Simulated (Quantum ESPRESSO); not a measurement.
Records of electronic-structure calculations.

```cif
data_bazro3
_symmetry_space_group_name_H-M 'Pm-3m'
_symmetry_Int_Tables_number 221
_cell_length_a 4.2315
_cell_length_b 4.2315
_cell_length_c 4.2315
_cell_angle_alpha 90.000
_cell_angle_beta 90.000
_cell_angle_gamma 90.000
_cell_volume 75.77
loop_
_atom_site_label
_atom_site_type_symbol
_atom_site_symmetry_multiplicity
_atom_site_Wyckoff_symbol
_atom_site_fract_x
_atom_site_fract_y
_atom_site_fract_z
_atom_site_occupancy
Ba1 Ba 1 a 0.00000 0.00000 0.00000 1
Zr1 Zr 1 b 0.50000 0.50000 0.50000 1
O1 O 3 c 0.00000 0.50000 0.50000 1
_calc_subject 'BaZrO3 (Pm-3m): zone-centre phonons'
_calc_method 'DFT PBE, scalar-relativistic, plane waves, GBRV ultrasoft pseudopotentials'
_calc_program 'Quantum ESPRESSO 7.5'
_calc_settings_of_one_run 'cutoff 55 Ry, 6×6×6 k-mesh, fixed occupations, response threshold 1.00e-18, field response on, q point (0, 0, 0)'
_calc_notes 'These are harmonic frequencies at zero temperature: anharmonic shifts and linewidths and thermal expansion are left out. Spin-orbit coupling is left out, which can matter for the heavy elements here.'
_calc_space_group_after_relaxation 'Pm-3m'
_calc_volume_per_atom '15.2 Å³'
_calc_gap_on_the_k_mesh '3.17 eV'
_calc_highest_optical_zone_centre_mode_no_lo_to_term '468.4 cm⁻¹'
_calc_lowest_optical_zone_centre_mode '93.4 cm⁻¹'
_calc_highest_mode_moved_by_the_lo_to_term '659.6 cm⁻¹'
_calc_mean_high_frequency_dielectric_constant '4.88'
_calc_largest_born_charge_in_size_third_of_the_trace '6.12 e'
_calc_mean_static_dielectric_constant '72.8'
_calc_imaginary_optical_modes_at_the_zone_centre_no_q_mesh_in_this_session 'none'
```

Wall times in the study that this comes from, which may hold more runs than are used here (PBE, BaZrO3, 5 atoms), on shared hosts:

| program | run | k-mesh | cutoff | hardware | runs | wall time |
| --- | --- | --- | --- | --- | --- | --- |
| Quantum ESPRESSO's pw.x | SCF | 4×4×4 | 55 Ry | 4 MPI ranks of Arm Neoverse V1 | 1 | 13 s |
| Quantum ESPRESSO's pw.x | cell relaxation | 6×6×6 | 66 Ry | 4 MPI ranks of Arm Neoverse V1 | 1 | 2.2 min |
| Quantum ESPRESSO's pw.x | SCF | 6×6×6 | 55 Ry | 4 MPI ranks of Arm Neoverse V1 | 7 | 21 to 52 s each |
| Quantum ESPRESSO's ph.x | phonons by linear response | 6×6×6 | 55 Ry | 4 MPI ranks of Arm Neoverse V1 | 5 | 11 to 12 min each |
| Quantum ESPRESSO's dynmat.x | zone-centre modes, IR and Raman | 6×6×6 | 55 Ry | 1 thread of Arm Neoverse V1 | 2 | 0.46 s each |

Each time is that of one step. Some steps read the files of earlier runs, which need not all be listed here.

[Host names and launcher messages were left out of these logs when they were recorded.]

[Logs are printed without paths, hosts, clocks, repeated set-up lines and the standing remarks that a program may print on its own settings, such as how far it seeks lower states.]

[Hosts, paths, dates, database ids (printed as entryN), source tags and the programs' standing remarks are cut or masked in the printed files.]
